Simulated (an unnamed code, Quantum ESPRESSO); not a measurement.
# Rb2Te: band edges in two programs, part 2 of 4

How far can the band-edge numbers of Rb2Te be trusted? Compute them twice, with different programs.

Quantum ESPRESSO 7.5 and the unnamed code; DFT LDA, scalar-relativistic, plane waves, GBRV ultrasoft pseudopotentials (the session's first sound run).

So far, gap on the ground-state mesh (eV): step 2 (ground state, Quantum ESPRESSO) 1.81.

### 3. Bands over the whole zone, Quantum ESPRESSO

A mesh of 12×12×12 points at fixed density shows where the extrema lie and feeds the interpolation.

The input, nscf.in:

```
 &control
  verbosity = 'high'
    calculation='nscf',
    prefix='x',
    outdir='./tmp',
    pseudo_dir='./pseudo',
 /
 &system
  nbnd = 21
    ibrav=0,
    nat=3,
    ntyp=2,
    ecutwfc=40.0,
    ecutrho=240.0,
    occupations='fixed',
 /
 &electrons
  diago_full_acc = .true.
  diago_thr_init = 1.0d-9
    conv_thr=1.0d-12,
    mixing_beta=0.7,
    electron_maxstep=100,
 /
ATOMIC_SPECIES
 Rb     85.4678  Rb.upf
 Te    127.6000  Te.upf
CELL_PARAMETERS angstrom
     0.000000000    4.130512711    4.130512711
     4.130512711    0.000000000    4.130512711
     4.130512711    4.130512711    0.000000000
ATOMIC_POSITIONS crystal
 Rb     0.250000000   0.250000000   0.250000000
 Rb     0.750000000   0.750000000   0.750000000
 Te     0.000000000   0.000000000   0.000000000
K_POINTS automatic
 12 12 12 0 0 0
```

Run with:

```bash
OMP_NUM_THREADS=1 mpirun -n 4 pw.x -nk 4 -in nscf.in > nscf.out
```

The program printed:

```text
[banner, memory and clock lines left out]
Program PWSCF v.7.5

     Atomic positions and unit cell read from directory:
     ./tmp/x.save/

     Message from routine setup:
     using ibrav=0 with symmetry is DISCOURAGED, use correct ibrav instead

     G-vector sticks info

     bravais-lattice index     =            0
     lattice parameter (alat)  =      11.0387  a.u.
     unit-cell volume          =     951.1269 (a.u.)^3
     number of atoms/cell      =            3
     number of atomic types    =            2
     number of electrons       =        24.00
     number of Kohn-Sham states=           21
     kinetic-energy cutoff     =      40.0000  Ry
     charge density cutoff     =     240.0000  Ry
     Exchange-correlation= SLA  PZ   NOGX NOGC
                           (   1   1   0   0   0   0   0)

     celldm(1)=  11.038697  celldm(2)=   0.000000  celldm(3)=   0.000000
     celldm(4)=   0.000000  celldm(5)=   0.000000  celldm(6)=   0.000000

     crystal axes: (cart. coord. in units of alat)
               a(1) = (   0.000000   0.707107   0.707107 )
               a(2) = (   0.707107   0.000000   0.707107 )
               a(3) = (   0.707107   0.707107   0.000000 )

     reciprocal axes: (cart. coord. in units 2 pi/alat)
               b(1) = ( -0.707107  0.707107  0.707107 )
               b(2) = (  0.707107 -0.707107  0.707107 )
               b(3) = (  0.707107  0.707107 -0.707107 )

     PseudoPot. # 1 for Rb read from file:
     ./pseudo/Rb.upf
     Pseudo is Ultrasoft + core correction, Zval =  9.0
     Using radial grid of  881 points,  6 beta functions with:
                l(1) =   0
                l(2) =   0
                l(3) =   1
                l(4) =   1
                l(5) =   2
                l(6) =   2
     Q(r) pseudized with  8 coefficients,  rinner =    1.900   1.900   1.900
                                                       1.900   1.900

     PseudoPot. # 2 for Te read from file:
     ./pseudo/Te.upf
     Pseudo is Ultrasoft + core correction, Zval =  6.0
     Using radial grid of  891 points,  5 beta functions with:
                l(1) =   0
                l(2) =   0
                l(3) =   1
                l(4) =   1
                l(5) =   2
     Q(r) pseudized with  6 coefficients,  rinner =    1.800   1.800   1.800
                                                       1.800   1.800

     atomic species   valence    mass     pseudopotential
     Rb                9.00    85.46780     Rb( 1.00)
     Te                6.00   127.60000     Te( 1.00)

     48 Sym. Ops., with inversion, found

   Cartesian axes

     site n.     atom                  positions (alat units)
         1        Rb     tau(   1) = (   0.3535534   0.3535534   0.3535534  )
         2        Rb     tau(   2) = (   1.0606602   1.0606602   1.0606602  )
         3        Te     tau(   3) = (   0.0000000   0.0000000   0.0000000  )

   Crystallographic axes

     site n.     atom                  positions (cryst. coord.)
         1        Rb     tau(   1) = (  0.2500000  0.2500000  0.2500000  )
         2        Rb     tau(   2) = (  0.7500000  0.7500000  0.7500000  )
         3        Te     tau(   3) = (  0.0000000  0.0000000  0.0000000  )

     number of k points=    72
                       cart. coord. in units 2pi/alat
        k(    1) = (   0.0000000   0.0000000   0.0000000), wk =   0.0011574
        k(    2) = (   0.0589256   0.0589256  -0.0589256), wk =   0.0092593
        k(    3) = (   0.1178511   0.1178511  -0.1178511), wk =   0.0092593
        k(    4) = (   0.1767767   0.1767767  -0.1767767), wk =   0.0092593
        k(    5) = (   0.2357023   0.2357023  -0.2357023), wk =   0.0092593
        k(    6) = (   0.2946278   0.2946278  -0.2946278), wk =   0.0092593
        [...]

                       cryst. coord.
        k(    1) = (   0.0000000   0.0000000   0.0000000), wk =   0.0011574
        k(    2) = (   0.0000000   0.0000000   0.0833333), wk =   0.0092593
        k(    3) = (   0.0000000   0.0000000   0.1666667), wk =   0.0092593
        k(    4) = (   0.0000000   0.0000000   0.2500000), wk =   0.0092593
        k(    5) = (   0.0000000   0.0000000   0.3333333), wk =   0.0092593
        k(    6) = (  -0.0000000  -0.0000000   0.4166667), wk =   0.0092593
        [...]

     Dense  grid:    59679 G-vectors     FFT dimensions: (  60,  60,  60)

     Smooth grid:    32647 G-vectors     FFT dimensions: (  45,  45,  45)

     The potential is recalculated from file :
     ./tmp/x.save/charge-density

     negative rho (up, down):  1.261E-01 0.000E+00
     Starting wfcs are   24 randomized atomic wfcs

     Band Structure Calculation
     Davidson diagonalization with overlap

     Computing kpt #:     1  of    18 on this pool

     Computing kpt #:     2  of    18 on this pool

     Computing kpt #:     3  of    18 on this pool

     Computing kpt #:     4  of    18 on this pool

     Computing kpt #:     5  of    18 on this pool

     Computing kpt #:     6  of    18 on this pool

     Computing kpt #:     7  of    18 on this pool

     Computing kpt #:     8  of    18 on this pool

     Computing kpt #:     9  of    18 on this pool

     Computing kpt #:    10  of    18 on this pool

     Computing kpt #:    11  of    18 on this pool

     Computing kpt #:    12  of    18 on this pool

     Computing kpt #:    13  of    18 on this pool

     Computing kpt #:    14  of    18 on this pool

     Computing kpt #:    15  of    18 on this pool

     Computing kpt #:    16  of    18 on this pool

     Computing kpt #:    17  of    18 on this pool

     Computing kpt #:    18  of    18 on this pool

     ethr =  1.00E-09,  avg # of iterations = 36.7

     End of band structure calculation

          k = 0.0000 0.0000 0.0000 (  4015 PWs)   bands (ev):

   -23.5937 -23.5345  -7.8343  -7.8343  -7.8343  -7.5850  -7.5850  -7.5850
    -6.1014   2.3213   2.3213   2.3213   4.4497   6.8348   6.8348   9.1492
     9.1492   9.1492   9.5597   9.5597   9.5597

          k = 0.0589 0.0589-0.0589 (  4035 PWs)   bands (ev):

   -23.5926 -23.5355  -7.8333  -7.8308  -7.8308  -7.6065  -7.5900  -7.5900
    -6.0752   2.2634   2.3333   2.3333   4.6077   6.8504   6.8504   8.9047
     9.1685   9.1685   9.4237   9.5342   9.5342

          k = 0.1179 0.1179-0.1179 (  4047 PWs)   bands (ev):

   -23.5895 -23.5383  -7.8331  -7.8203  -7.8203  -7.6586  -7.6043  -7.6043
    -6.0077   2.1431   2.3665   2.3665   5.0073   6.8993   6.8993   8.4643
     9.0031   9.1708   9.1708   9.4991   9.4991

          k = 0.1768 0.1768-0.1768 (  4050 PWs)   bands (ev):

   -23.5847 -23.5429  -7.8440  -7.8032  -7.8032  -7.7109  -7.6266  -7.6266
    -5.9238   2.0367   2.4127   2.4127   5.5020   6.9844   6.9844   7.9999
     8.6171   9.0838   9.0838   9.4724   9.4724

     [... levels at further points cut ...]
          k =-0.7071 0.3536 0.0000 (  4056 PWs)   bands (ev):

   -23.5632 -23.5632  -8.1220  -7.9340  -7.7298  -7.7298  -7.5270  -7.5232
    -5.7204   2.1462   2.1462   2.6320   5.5982   7.1888   7.1888   8.0564
     8.6828   8.6828   9.5335   9.7384  10.8169

     highest occupied, lowest unoccupied level (ev):     2.6417    4.4497

     XML data file, pseudopotentials, collected wavefunctions
```

Numbers from this step:

* gap on the band mesh: 1.808 eV

### 4. Effective masses, Quantum ESPRESSO

Central differences along 13 directions give the curvature at each extremum. Two step lengths are used, which the caption names.

bands.in, as its differences from nscf.in of step 3:

```diff
@@ -2,3 +2,3 @@
   verbosity = 'high'
-    calculation='nscf',
+    calculation='bands',
     prefix='x',
@@ -34,3 +34,12 @@
  Te     0.000000000   0.000000000   0.000000000
-K_POINTS automatic
- 12 12 12 0 0 0
+K_POINTS crystal
+ 159
+   0.000000000  0.000000000  0.000000000 1
+   0.000000000  0.005259132  0.005259132 1
+   0.005259132  0.000000000  0.005259132 1
+   0.005259132  0.005259132  0.000000000 1
+   0.003718768  0.003718768  0.007437536 1
+  -0.003718768  0.003718768  0.000000000 1
+   0.003718768  0.007437536  0.003718768 1
+  -0.003718768  0.000000000  0.003718768 1
+      [... 151 more points cut here ...]
```

Run with:

```bash
OMP_NUM_THREADS=1 mpirun -n 4 pw.x -nk 4 -in bands.in > bands.out
```

The program printed:

```text
[banner, memory and clock lines left out]
Program PWSCF v.7.5

     Atomic positions and unit cell read from directory:
     ./tmp/x.save/

     Message from routine setup:
     using ibrav=0 with symmetry is DISCOURAGED, use correct ibrav instead

     G-vector sticks info

     bravais-lattice index     =            0
     lattice parameter (alat)  =      11.0387  a.u.
     unit-cell volume          =     951.1269 (a.u.)^3
     number of atoms/cell      =            3
     number of atomic types    =            2
     number of electrons       =        24.00
     number of Kohn-Sham states=           21
     kinetic-energy cutoff     =      40.0000  Ry
     charge density cutoff     =     240.0000  Ry
     Exchange-correlation= SLA  PZ   NOGX NOGC
                           (   1   1   0   0   0   0   0)

     celldm(1)=  11.038697  celldm(2)=   0.000000  celldm(3)=   0.000000
     celldm(4)=   0.000000  celldm(5)=   0.000000  celldm(6)=   0.000000

     crystal axes: (cart. coord. in units of alat)
               a(1) = (   0.000000   0.707107   0.707107 )
               a(2) = (   0.707107   0.000000   0.707107 )
               a(3) = (   0.707107   0.707107   0.000000 )

     reciprocal axes: (cart. coord. in units 2 pi/alat)
               b(1) = ( -0.707107  0.707107  0.707107 )
               b(2) = (  0.707107 -0.707107  0.707107 )
               b(3) = (  0.707107  0.707107 -0.707107 )

     PseudoPot. # 1 for Rb read from file:
     ./pseudo/Rb.upf
     Pseudo is Ultrasoft + core correction, Zval =  9.0
     Using radial grid of  881 points,  6 beta functions with:
                l(1) =   0
                l(2) =   0
                l(3) =   1
                l(4) =   1
                l(5) =   2
                l(6) =   2
     Q(r) pseudized with  8 coefficients,  rinner =    1.900   1.900   1.900
                                                       1.900   1.900

     PseudoPot. # 2 for Te read from file:
     ./pseudo/Te.upf
     Pseudo is Ultrasoft + core correction, Zval =  6.0
     Using radial grid of  891 points,  5 beta functions with:
                l(1) =   0
                l(2) =   0
                l(3) =   1
                l(4) =   1
                l(5) =   2
     Q(r) pseudized with  6 coefficients,  rinner =    1.800   1.800   1.800
                                                       1.800   1.800

     atomic species   valence    mass     pseudopotential
     Rb                9.00    85.46780     Rb( 1.00)
     Te                6.00   127.60000     Te( 1.00)

     48 Sym. Ops., with inversion, found

   Cartesian axes

     site n.     atom                  positions (alat units)
         1        Rb     tau(   1) = (   0.3535534   0.3535534   0.3535534  )
         2        Rb     tau(   2) = (   1.0606602   1.0606602   1.0606602  )
         3        Te     tau(   3) = (   0.0000000   0.0000000   0.0000000  )

   Crystallographic axes

     site n.     atom                  positions (cryst. coord.)
         1        Rb     tau(   1) = (  0.2500000  0.2500000  0.2500000  )
         2        Rb     tau(   2) = (  0.7500000  0.7500000  0.7500000  )
         3        Te     tau(   3) = (  0.0000000  0.0000000  0.0000000  )

     number of k points=   159
                       cart. coord. in units 2pi/alat
        k(    1) = (   0.0000000   0.0000000   0.0000000), wk =   0.0125786
        k(    2) = (   0.0074375  -0.0000000   0.0000000), wk =   0.0125786
        k(    3) = (  -0.0000000   0.0074375   0.0000000), wk =   0.0125786
        k(    4) = (   0.0000000  -0.0000000   0.0074375), wk =   0.0125786
        k(    5) = (   0.0052591   0.0052591   0.0000000), wk =   0.0125786
        k(    6) = (   0.0052591  -0.0052591   0.0000000), wk =   0.0125786
        [...]

                       cryst. coord.
        k(    1) = (   0.0000000   0.0000000   0.0000000), wk =   0.0125786
        k(    2) = (   0.0000000   0.0052591   0.0052591), wk =   0.0125786
        k(    3) = (   0.0052591   0.0000000   0.0052591), wk =   0.0125786
        k(    4) = (   0.0052591   0.0052591   0.0000000), wk =   0.0125786
        k(    5) = (   0.0037188   0.0037188   0.0074375), wk =   0.0125786
        k(    6) = (  -0.0037188   0.0037188  -0.0000000), wk =   0.0125786
        [...]

     Dense  grid:    59679 G-vectors     FFT dimensions: (  60,  60,  60)

     Smooth grid:    32647 G-vectors     FFT dimensions: (  45,  45,  45)

     The potential is recalculated from file :
     ./tmp/x.save/charge-density

     negative rho (up, down):  1.261E-01 0.000E+00
     Starting wfcs are   24 randomized atomic wfcs

     Band Structure Calculation
     Davidson diagonalization with overlap

     Computing kpt #:     1  of    40 on this pool

     Computing kpt #:     2  of    40 on this pool

     Computing kpt #:     3  of    40 on this pool

     Computing kpt #:     4  of    40 on this pool

     Computing kpt #:     5  of    40 on this pool

     Computing kpt #:     6  of    40 on this pool

     Computing kpt #:     7  of    40 on this pool

     Computing kpt #:     8  of    40 on this pool

     Computing kpt #:     9  of    40 on this pool

     Computing kpt #:    10  of    40 on this pool

     Computing kpt #:    11  of    40 on this pool

     Computing kpt #:    12  of    40 on this pool

     Computing kpt #:    13  of    40 on this pool

     Computing kpt #:    14  of    40 on this pool

     Computing kpt #:    15  of    40 on this pool

     Computing kpt #:    16  of    40 on this pool

[...]
Computing kpt #:    33  of    40 on this pool

     Computing kpt #:    34  of    40 on this pool

     Computing kpt #:    35  of    40 on this pool

     Computing kpt #:    36  of    40 on this pool

     Computing kpt #:    37  of    40 on this pool

     Computing kpt #:    38  of    40 on this pool

     Computing kpt #:    39  of    40 on this pool

     Computing kpt #:    40  of    40 on this pool

     ethr =  1.00E-09,  avg # of iterations = 32.1

     End of band structure calculation

          k = 0.0000 0.0000 0.0000 (  4015 PWs)   bands (ev):

   -23.5937 -23.5345  -7.8343  -7.8343  -7.8343  -7.5850  -7.5850  -7.5850
    -6.1014   2.3213   2.3213   2.3213   4.4497   6.8348   6.8348   9.1492
     9.1492   9.1492   9.5597   9.5597   9.5597

          k = 0.0074-0.0000 0.0000 (  4015 PWs)   bands (ev):

   -23.5937 -23.5346  -7.8344  -7.8344  -7.8343  -7.5852  -7.5850  -7.5850
    -6.1013   2.3209   2.3214   2.3214   4.4506   6.8348   6.8350   9.1485
     9.1488   9.1488   9.5582   9.5600   9.5600

          k =-0.0000 0.0074 0.0000 (  4015 PWs)   bands (ev):

   -23.5937 -23.5346  -7.8344  -7.8344  -7.8343  -7.5852  -7.5850  -7.5850
    -6.1013   2.3209   2.3214   2.3214   4.4506   6.8348   6.8350   9.1485
     9.1488   9.1488   9.5582   9.5600   9.5600

          k = 0.0000-0.0000 0.0074 (  4015 PWs)   bands (ev):

   -23.5937 -23.5346  -7.8344  -7.8344  -7.8343  -7.5852  -7.5850  -7.5850
    -6.1013   2.3209   2.3214   2.3214   4.4506   6.8348   6.8350   9.1485
     9.1488   9.1488   9.5582   9.5600   9.5600

     [... levels at further points cut ...]
          k =-0.6642-0.0429-0.0429 (  4071 PWs)   bands (ev):

   -23.5728 -23.5535  -8.1395  -7.9043  -7.9031  -7.5461  -7.5451  -7.5118
    -5.7280   1.7178   2.6213   2.6368   5.4578   6.5488   7.9001   8.3474
     8.8422   8.9421   9.4005   9.4234   9.5932

     XML data file, pseudopotentials, collected wavefunctions
```

This step gave:

| Item | Value |
| --- | --- |
| gap | 1.808 eV |
| least direct gap at the extrema | 2.128 eV |

Principal masses from central differences at 0.008 and 0.03 1/Å; none where several bands meet, where no mass tensor could be fitted or where the gap at the point is too small for a parabola; 0.04 and 0.08 1/Å away from Γ, extrapolated to zero step, since the plane-wave count jumps with k. Band extrema:

```
      band  point  k1    k2    k3  valleys in the zone  degeneracy  E - E_VBM (eV)  direct gap there (eV)  m1 (m_e)  m2 (m_e)  m3 (m_e)  DOS mass of one valley (m_e)  conductivity mass (m_e)  non-parabolicity (1/eV)
conduction      Γ   0     0     0                    1           1           1.808                  2.128     0.277     0.277     0.277                         0.277                    0.277                        -
conduction      X   0  -0.5  -0.5                    3           1           2.792                  2.792     0.621      1.54      1.54                          1.14                     1.03                        -
   valence      X   0  -0.5  -0.5                    3           2               0                  2.792         -         -         -                             -                        -                        -
```

Cartesian directions of the cell. Directional masses, by row:

```
      band  point  branch from the edge  offset from the edge (eV)  m along 100 (m_e)  m along 010 (m_e)  m along 001 (m_e)  m along 110 (m_e)  m along 101 (m_e)  m along 011 (m_e)  m along 111 (m_e)
conduction      Γ                     1                          0              0.277              0.277              0.277              0.277              0.277              0.277              0.277
conduction      X                     1                          0              0.621               1.54               1.54              0.885              0.885               1.54               1.03
   valence      X                     1                          0               2.93               22.8               22.8               5.19               5.19               7.64               4.97
   valence      X                     2                          0               2.93              0.832              0.832                1.3                1.3              0.897               1.17
```

The refined gap is 1.808 eV, within a few meV of the value on the ground-state mesh. Spin–orbit coupling is left out, and with these heavy atoms it can move the edges and change the masses.

(Continued in part 3 of 4.)

[Launcher and loader lines and one remark on files are left out of these logs.]

[Logs are printed without paths, hosts, clocks, repeated set-up lines and the standing remarks that a program may print on its own settings, such as how far it seeks lower states.]

[Hosts, paths, dates, database ids (printed as entryN), source tags and the programs' standing remarks are cut or masked in the printed files.]
